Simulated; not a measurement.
# ZnS (F-43m): ε0 across the axis, mean against strain, fitted and tested on a withheld row

The database entry behind the starting cell differs from later determinations by our own check (about 0.1 % short), so it need not match the best structure at ambient conditions.

System: ZnS (F-43m), 1 S and 1 Zn in the cell. From the study “ZnS (F-43m): modes against biaxial strain in the (111) plane”.

Method: DFT PBE, scalar-relativistic, plane waves, PAW; PAW set soft_1. Settings shared by all rows: cutoff 420 eV. Only the zone centre was solved, so an instability at another wavevector cannot show here.

Stress is positive in compression; energies are extrapolated to zero smearing, and E0 is that at rest; the axis is the normal of the plane; the edges not held and the atoms are relaxed in each cell.

Computed values, one withheld:

| strain (%) | ε0 across the axis, mean |
| --- | --- |
| -4 | 8.464 |
| -3 | 8.621 |
| -2 | 8.818 |
| -1 | 9.059 |
| 0 | 9.347 |
| 1 | ? |
| 2 | 10.099 |
| 3 | 10.577 |
| 4 | 11.140 |

What ε0 across the axis, mean should the row at strain = 1 % hold? Fit a suitable law to the other rows.

**Law.** No simple law fixes how ε0 follows the strain; it is smooth while the state stays the same, so a cubic is fitted. In symbols, ε0 = c0 + c1 x + c2 x² + c3 x³, x in %.

**Fit.** Least squares on 8 rows gives c0 = 9.34536, c1 = 0.31513, c2 = 0.028449 and c3 = 0.001211.

| strain (%) | computed | fit | computed − fit |
| --- | --- | --- | --- |
| -4 | 8.464 | 8.4625 | 0.0015 |
| -3 | 8.621 | 8.6233 | -0.0023 |
| -2 | 8.818 | 8.8192 | -0.0012 |
| -1 | 9.059 | 9.0575 | 0.0015 |
| 0 | 9.347 | 9.3454 | 0.0016 |
| 2 | 10.099 | 10.0991 | -0.0001 |
| 3 | 10.577 | 10.5795 | -0.0025 |
| 4 | 11.140 | 11.1386 | 0.0014 |

At zero strain ε0 changes by 3.37 % for each percent of strain.

**Prediction.** At strain = 1 % the law predicts 9.6901. The computed value is 9.693, 0.0029 above the prediction (under 0.1 % of it). The row lies between fitted rows, so this is an interpolation. The miss is 1.7 times the rms residual of the fit, 0.0017.

Wall times in the study that this comes from, which may hold more runs than are used here (PBE, ZnS, 2 atoms, cutoff 420 eV), all on 4 threads of Arm Neoverse V1, shared host:

| run | k-mesh | runs | wall time |
| --- | --- | --- | --- |
| cell relaxation | 10×10×10 | 1 | 3.9 s |
| cell relaxation | 12×12×12 | 9 | 5.2 to 17 s each |
| DFPT phonons | 12×12×12 | 9 | 35 to 51 s each |

[Hosts, paths, dates, database ids (printed as entryN), source tags and the programs' standing remarks are cut or masked in the printed files.]
